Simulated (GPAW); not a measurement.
**ZnWO4 (P2/c): dielectric function**

What do local fields and a kernel do to the response of ZnWO4 (P2/c)?

Program: GPAW 26.7.0. Level of theory: LDA and many-body steps on it, plane waves. Results are calculated unless marked as measured.

## Step 1: Starting point

Symmetry: P2/c, No. 13, monoclinic system. The conventional cell has a = 4.699 Å, b = 5.729 Å, c = 4.937 Å, α = 90.00°, β = 90.61°, γ = 90.00°. Zn has 6 O at 2.03 to 2.23 Å nearest. Nearest to W lie 6 O at 1.80 to 2.14 Å. Nearest to O lie 2 W at 1.92 to 2.14 Å and 1 Zn at 2.03 Å. Nearest to O lie 1 W at 1.80 Å and 2 Zn at 2.09 to 2.23 Å. Farther neighbours and most contacts between anions are not listed.

As a file:

```xyz
12
Lattice="4.6986 0.0000 0.0000 0.0000 5.7293 0.0000 -0.0530 0.0000 4.9364" Properties=species:S:1:pos:R:3 pbc="T T T"
Zn    2.3361    3.9188    1.2341
Zn    2.3096    1.8105    3.7023
W    -0.0132    1.0461    1.2341
W    -0.0397    4.6832    3.7023
O     0.9695    0.6021    4.6220
O     3.6496    0.6021    2.7827
O     3.6761    5.1272    0.3144
O     0.9960    5.1272    2.1538
O     1.1840    2.1640    1.9726
O     3.4881    2.1640    0.4956
O     3.4616    3.5653    2.9638
O     1.1575    3.5653    4.4408
```

The cell and positions come from the Crystallography Open Database and are kept as given unless a step says otherwise. Spin-orbit coupling is left out unless a step names it.

## Step 2: Empty states on the mesh, 6×4×6 mesh, 176 bands

This step: GPAW 26.7.0; DFT, LDA, plane waves, PAW.

The sums over transitions need many empty states on a uniform mesh; this step solves for them.

File run.py:

```python
import json
import numpy as np
from gpaw.mpi import world
from gpaw import GPAW

calc = GPAW('gs.gpw').fixed_density(kpts={'size': (6, 4, 6), 'gamma': True},
    nbands=205,
    convergence={'bands': 176},
    txt='nscf.txt')
calc.write('full.gpw', mode='all')
res = {}
kpts = calc.get_ibz_k_points()
res['kpts'] = kpts
res['eigenvalues'] = [calc.get_eigenvalues(kpt=k) for k in range(len(kpts))]
res['n_electrons'] = calc.get_number_of_electrons()

if world.rank == 0:
    with open('result.json', 'w') as f:
        json.dump(res, f, default=lambda x: x.tolist())
```

On the command line:

```console
$ mpirun -n 4 gpaw python run.py
```

Numbers of over 12 decimals in the logs are rounded to 6 here.

The log of the run:

```text
Diagonalizing LCAO Hamiltonian
Converting LCAO to pw mode
convergence criteria:
- Maximum integral of absolute [eigenst]ate change: 4e-08 eV^2 / valence electron
maximum number of iterations: 100

SCF iterations
|iter     |     time |      energy | eigst |  dens |
|iter:   1|  |             | +4.01 |       |
|iter:   2|  |             | +2.78 |       |
|iter:   3|  |             | +1.82 |       |
[...]
|iter:  15|  |             | -7.11 |       |
|iter:  16|  |             | -7.33 |       |
|iter:  17|  |             | -7.90c|       |
SCF steps: 17
  __  _  _
 | _ |_)|_||  |
 |__||  | ||/\| - 26.7.0

Input parameters:
  mode=PW(ecut=600.0),
  convergence={'bands': 176},
  gpts=array([27, 35, 28]),
  kpts=MonkhorstPack(size=(6, 4, 6), gamma=True),
  maxiter=100,
  nbands=205,
  occupations=Occupations(name='fermi-dirac', width=0.001, fixmagmom=False),
  parallel={},
  xc=XC(name='LDA')
# Writing to full.gpw (mode='all')
  [... matrices ...]
```

Elapsed: 5.3 min, on 4 MPI ranks of Intel Xeon 6975P-C (Granite Rapids), shared host; peak memory 2.4 GiB; 21 min of CPU time.

This step gave:

```
gap                                                           : 2.835 eV
k of the valence top                                          : 0, 0.5, 0
k of the conduction bottom                                    : 0, 0.5, 0
least direct gap                                              : 2.835 eV
k points computed                                             : 76
lowest point of the top converged band, above the valence top : 49.95 eV
```

On this mesh the gap is 2.835 eV.

## Step 3: RPA response

The response function is computed on a frequency grid, with local fields up to the given cutoff.

This step: linear response, RPA, on LDA, plane waves, PAW.

File run.py:

```python
import json
import numpy as np
from gpaw.mpi import world
from gpaw.response.df import DielectricFunction

df = DielectricFunction('full.gpw',
    ecut=50,
    nbands=176,
    eta=0.2,
    frequencies={'type': 'nonlinear', 'domega0': 0.05, 'omega2': 10.0},
    intraband=False,
    txt='df.txt')
res = {'optical': {}, 'eels': []}
for d in 'xyz':
    y0, y = df.get_dielectric_function(direction=d, xc='RPA', filename=None)
    res['optical'][d] = [y0.real, y0.imag, y.real, y.imag]
res['w'] = df.get_frequencies()
for q_c in [[0.1666666667, 0, 0], [0.5, 0, 0], [0.8333333333, 0, 0], [1.1666666667, 0, 0]]:
    res['eels'].append(df.get_eels_spectrum(q_c=q_c, xc='RPA', filename=None))

if world.rank == 0:
    with open('result.json', 'w') as f:
        json.dump(res, f, default=lambda x: x.tolist())
```

On the command line:

```console
$ mpirun -n 4 gpaw python run.py
```

The log of the run:

```text
Using integrator: PointIntegrator
NonLinearFrequencyDescriptor(from 0.000 to 125.607 eV, 406 points)
Nonperiodic BCs:  [False False False]
Using integrator: PointIntegrator
NonLinearFrequencyDescriptor(from 0.000 to 125.607 eV, 406 points)
Nonperiodic BCs:  [False False False]

Calculating chi0 body with:
    Ground state adapter containing:
    Number of spins: 1
    Number of kpoints: 144
    Number of irreducible kpoints: 76
    Number of completely occupied states: 50
    Number of partially occupied states: 50
    Occupied states memory: 20.187378 M / cpu

    Linear response parametrization:
    q_c: [0.0, 0.0, 0.0]
    Number of frequency points: 406
    Planewave cutoff: 50.0
    Number of bands: 176
    Number of planewaves: 103
    Broadening (eta): 0.2
    comm.size: 4
    kncomm.size: 4
    blockcomm.size: 1

    Memory estimate of potentially large arrays:
        chi0_wGG: 65.723480 M / cpu
Integrating chi0 body.

Symmetries of q_c:
    Direct symmetries (Uq -> q): 2
    Indirect symmetries (TUq -> q): 0
In total 2 allowed symmetries.

  [... matrices ...]
76 groups of equivalent kpoints. 47.222222% reduction.

Integral kind: spectral function

Calculating chi0 optical extensions with:
    Ground state adapter containing:
    Number of spins: 1
    Number of kpoints: 144
    Number of irreducible kpoints: 76
    Number of completely occupied states: 50
    Number of partially occupied states: 50
    Occupied states memory: 20.187378 M / cpu

    Linear response parametrization:
    Number of frequency points: 406
    Planewave cutoff: 50.0
    Number of bands: 176
    Number of planewaves: 103
    Broadening (eta): 0.2
Integrating chi0 head and wings.

Symmetries of q_c:
    Direct symmetries (Uq -> q): 2
    Indirect symmetries (TUq -> q): 0
In total 2 allowed symmetries.

  [... matrices ...]
76 groups of equivalent kpoints. 47.222222% reduction.

Integral kind: spectral function wings

Calculating chi0 body with:
    Ground state adapter containing:
    Number of spins: 1
    Number of kpoints: 144
    Number of irreducible kpoints: 76
    Number of completely occupied states: 50
    Number of partially occupied states: 50
    Occupied states memory: 20.187378 M / cpu

    Linear response parametrization:
    q_c: [0.1666666667, 0.0, 0.0]
    Number of frequency points: 406
    Planewave cutoff: 50.0
    Number of bands: 176
    Number of planewaves: 105
    Broadening (eta): 0.2
    comm.size: 4
    kncomm.size: 4
    blockcomm.size: 1

    Memory estimate of potentially large arrays:
        chi0_wGG: 68.300629 M / cpu
Integrating chi0 body.

Symmetries of q_c:
    Direct symmetries (Uq -> q): 1
    Indirect symmetries (TUq -> q): 0
In total 1 allowed symmetries.

  [... matrices ...]
144 groups of equivalent kpoints. 0.0% reduction.

Integral kind: spectral function

[... 3 further calls ...]
```

It took 4.3 min on 4 MPI ranks; peak memory 2.7 GiB; 17 min of CPU time.

This step gave:

```
ε at zero frequency           : 4.927
the same without local fields : 5.717
```

The static value is 4.93.

The ε₂ has structure finer than the step of the table below, so its rows give means over 2 eV, whole bins alone (the curve runs from 0 to 39.8 eV). Peaks (eV: height): xx, no local fields 4.4: 9.26, 9.2: 3.90; xx, local fields 4.8: 4.58; yy, no local fields 4.4: 5.94, 7.4: 4.26; yy, local fields 4.4: 3.74, 7.4: 4.05; zz, no local fields 4.6: 7.16, 8.4: 4.31.

RPA, broadening 0.2 eV. Table of ε₂ by photon energy; means over each step:

```
photon energy (eV)  xx, no local fields  xx, local fields  yy, no local fields  yy, local fields  zz, no local fields  zz, local fields
                 2                0.288             0.154                0.204             0.140                0.257             0.220
                 4                 6.03              2.91                 3.87              2.48                 4.83              3.80
                 6                 3.97              3.63                 3.74              3.26                 4.57              3.98
                 8                 3.32              3.29                 4.02              3.87                 3.92              4.03
                10                 3.58              3.24                 3.62              3.64                 3.49              3.63
                12                 2.54              2.95                 2.51              2.61                 2.30              2.30
                14                 1.93              1.84                 2.09              1.91                 1.98              1.78
                16                 1.93              1.70                 1.87              1.69                 1.92              1.69
                18                 1.58              1.38                 1.43              1.26                 1.62              1.42
                20                 1.36              1.12                 1.43              1.20                 1.47              1.21
                22                0.899             0.885                0.951             0.887                0.955             0.958
                24                0.736             0.705                0.770             0.718                0.735             0.741
                26                0.580             0.595                0.606             0.597                0.551             0.562
                28                0.508             0.512                0.508             0.510                0.448             0.444
                30                0.469             0.472                0.416             0.409                0.412             0.407
                32                0.391             0.392                0.367             0.341                0.383             0.363
                34                0.346             0.304                0.341             0.286                0.340             0.295
                36                0.320             0.270                0.349             0.273                0.317             0.265
                38                0.313             0.281                0.340             0.298                0.306             0.263
```

Optical limit, local fields. Loss function against energy loss; read off at these points:

```
energy loss (eV)       xx       yy       zz
             0.0        0        0        0
             1.0  0.00172  0.00165  0.00180
             2.0  0.00415  0.00397  0.00439
             3.0   0.0123   0.0125   0.0142
             4.0   0.0559   0.0547   0.0601
             5.0    0.128    0.114    0.120
             6.0    0.147    0.129    0.173
             7.0    0.181    0.130    0.158
             8.0    0.190    0.171    0.175
             9.0    0.213    0.203    0.209
            10.0    0.246    0.244    0.264
            11.0    0.257    0.299    0.356
            12.0    0.333    0.390    0.428
            13.0    0.416    0.416    0.473
            14.0    0.548    0.500    0.517
            15.0    0.525    0.516    0.515
            16.0    0.519    0.526    0.539
            17.0    0.610     0.67    0.602
            18.0    0.666    0.728    0.647
            19.0    0.803    0.755    0.717
            20.0    0.771    0.675    0.765
            21.0    0.846    0.873    0.827
            22.0     1.03     1.05    0.976
            22.8     1.10     1.07     1.05
            23.0     1.08     1.07     1.07
            24.0    0.968     1.01     1.12
            25.0     1.01     1.06     1.18
            25.8     1.05     1.07     1.26
            26.0     1.05     1.06     1.26
            27.0    0.935    0.984     1.11
            28.0    0.893    0.987    0.986
            29.0    0.836    0.933    0.856
            30.0    0.831    0.840    0.821
            31.0    0.821    0.755    0.743
            32.0    0.785    0.676    0.736
            33.0    0.684    0.582    0.647
            34.0    0.573    0.515    0.562
            35.0    0.498    0.441    0.475
            36.0    0.437    0.391    0.434
            37.0    0.397    0.399    0.400
            38.0    0.393    0.406    0.371
            39.0    0.383    0.390    0.363
```

RPA, local fields; q along the first reciprocal vector. Table of -Im 1/eps(q) by energy loss; read off at these points:

```
energy loss (eV)  q = 0.223 1/A  q = 0.669 1/A  q = 1.114 1/A  q = 1.560 1/A
             0.0              0              0              0              0
             2.0        0.00383        0.00292        0.00197        0.00136
             4.0         0.0497         0.0341         0.0203         0.0135
             6.0          0.139          0.108         0.0653         0.0387
             8.0          0.187          0.149          0.104         0.0755
            10.0          0.224          0.167          0.103         0.0814
            12.0          0.300          0.252          0.176          0.111
            14.0          0.515          0.460          0.344          0.207
            16.0          0.526          0.532          0.478          0.327
            18.0          0.659          0.667          0.573          0.399
            20.0          0.782          0.702          0.564          0.411
            22.0           1.01          0.834          0.592          0.409
            23.0           1.02          0.779          0.565          0.409
            24.0          0.939          0.778          0.604          0.460
            25.4           1.03          0.914          0.665          0.480
            25.6           1.03          0.913          0.671          0.488
            26.0           1.03          0.907          0.675          0.494
            28.0          0.887          0.808          0.638          0.475
            30.0          0.833          0.806          0.674          0.483
            32.0          0.826          0.792          0.706          0.557
            32.6          0.802          0.795          0.735          0.588
            33.4          0.720          0.756          0.714          0.609
            34.0          0.663          0.711          0.683          0.599
            36.0          0.500          0.534          0.585          0.565
            38.0          0.443          0.480          0.528          0.538
```

## Step 4: ALDA response

This step: linear response, ALDA, on LDA, plane waves, PAW.

run.py: that of step 3 with these lines changed.

```diff
@@ -14,7 +14,7 @@
 for d in 'xyz':
-    y0, y = df.get_dielectric_function(direction=d, xc='RPA', filename=None)
+    y0, y = df.get_dielectric_function(direction=d, xc='ALDA', filename=None)
     res['optical'][d] = [y0.real, y0.imag, y.real, y.imag]
 res['w'] = df.get_frequencies()
-for q_c in [[0.1666666667, 0, 0], [0.5, 0, 0], [0.8333333333, 0, 0], [1.1666666667, 0, 0]]:
-    res['eels'].append(df.get_eels_spectrum(q_c=q_c, xc='RPA', filename=None))
+for q_c in [[0.8333333333, 0, 0]]:
+    res['eels'].append(df.get_eels_spectrum(q_c=q_c, xc='ALDA', filename=None))
```

On the command line:

```console
$ mpirun -n 4 gpaw python run.py
```

The log of the run:

```text
Using integrator: PointIntegrator
NonLinearFrequencyDescriptor(from 0.000 to 125.607 eV, 406 points)
Nonperiodic BCs:  [False False False]
Using integrator: PointIntegrator
NonLinearFrequencyDescriptor(from 0.000 to 125.607 eV, 406 points)
Nonperiodic BCs:  [False False False]

Calculating chi0 body with:
    Ground state adapter containing:
    Number of spins: 1
    Number of kpoints: 144
    Number of irreducible kpoints: 76
    Number of completely occupied states: 50
    Number of partially occupied states: 50
    Occupied states memory: 20.187378 M / cpu

    Linear response parametrization:
    q_c: [0.0, 0.0, 0.0]
    Number of frequency points: 406
    Planewave cutoff: 50.0
    Number of bands: 176
    Number of planewaves: 103
    Broadening (eta): 0.2
    comm.size: 4
    kncomm.size: 4
    blockcomm.size: 1

    Memory estimate of potentially large arrays:
        chi0_wGG: 65.723480 M / cpu
Integrating chi0 body.

Symmetries of q_c:
    Direct symmetries (Uq -> q): 2
    Indirect symmetries (TUq -> q): 0
In total 2 allowed symmetries.

  [... matrices ...]
76 groups of equivalent kpoints. 47.222222% reduction.

Integral kind: spectral function

Calculating chi0 optical extensions with:
    Ground state adapter containing:
    Number of spins: 1
    Number of kpoints: 144
    Number of irreducible kpoints: 76
    Number of completely occupied states: 50
    Number of partially occupied states: 50
    Occupied states memory: 20.187378 M / cpu

    Linear response parametrization:
    Number of frequency points: 406
    Planewave cutoff: 50.0
    Number of bands: 176
    Number of planewaves: 103
    Broadening (eta): 0.2
Integrating chi0 head and wings.

Symmetries of q_c:
    Direct symmetries (Uq -> q): 2
    Indirect symmetries (TUq -> q): 0
[...]
In total: 0.999943 of the surface norm square is covered on average
      In total: 0.999943 of the surface norm square could be covered on average

[...]
(4,-2)  0.00000000  0.00000000  yes
      (4,-1)  0.00000000  0.00000000  yes
[...]
[... further lines of this kind ...]
[...]
Calculating ALDA kernel
Calculating f(G)
    Calculating PAW corrections

[...]
Calculating ALDA kernel
Calculating f(G)
    Calculating PAW corrections

[...]
[... matrices ...]

Calculating chi0 body with:
    Ground state adapter containing:
    Number of spins: 1
    Number of kpoints: 144
    Number of irreducible kpoints: 76
    Number of completely occupied states: 50
    Number of partially occupied states: 50
    Occupied states memory: 20.187378 M / cpu

    Linear response parametrization:
    q_c: [0.8333333333, 0.0, 0.0]
    Number of frequency points: 406
    Planewave cutoff: 50.0
    Number of bands: 176
    Number of planewaves: 105
    Broadening (eta): 0.2
    comm.size: 4
    kncomm.size: 4
    blockcomm.size: 1

    Memory estimate of potentially large arrays:
        chi0_wGG: 68.300629 M / cpu
Integrating chi0 body.

Symmetries of q_c:
    Direct symmetries (Uq -> q): 1
    Indirect symmetries (TUq -> q): 0
In total 1 allowed symmetries.

  [... matrices ...]
144 groups of equivalent kpoints. 0.0% reduction.

Integral kind: spectral function

Calculating ALDA kernel
Calculating f(G)
    Calculating PAW corrections

[...]
RSHE of atom 2
      (l,m)   max weight  avg weight  included
      In total: 0.999943 of the surface norm square is covered on average
      In total: 0.999943 of the surface norm square could be covered on average

    RSHE of atom 3
      (l,m)   max weight  avg weight  included
      In total: 0.999943 of the surface norm square is covered on average
      In total: 0.999943 of the surface norm square could be covered on average

[... further lines of this kind ...]
[... further lines of this kind ...]
[... further lines of this kind ...]
[... further lines of this kind ...]
```

It took 2.3 min on 4 MPI ranks; peak memory 2.9 GiB.

Numbers from this step:

```
ε at zero frequency           : 5.008
the same without local fields : 5.717
```

The static value is 5.01.

(Continued in part 2 of 2.)

[Paths, hosts, dates, memory and timing lines, banners, echoed tables and standing remarks are left out of the program output.]

[Logs are printed without paths, hosts, clocks, repeated set-up lines and the standing remarks that a program may print on its own settings, such as how far it seeks lower states.]

[Runs of the session that timed out or met a known fault of the program may be left out.]

[Hosts, paths, dates, database ids (printed as entryN), source tags and the programs' standing remarks are cut or masked in the printed files.]
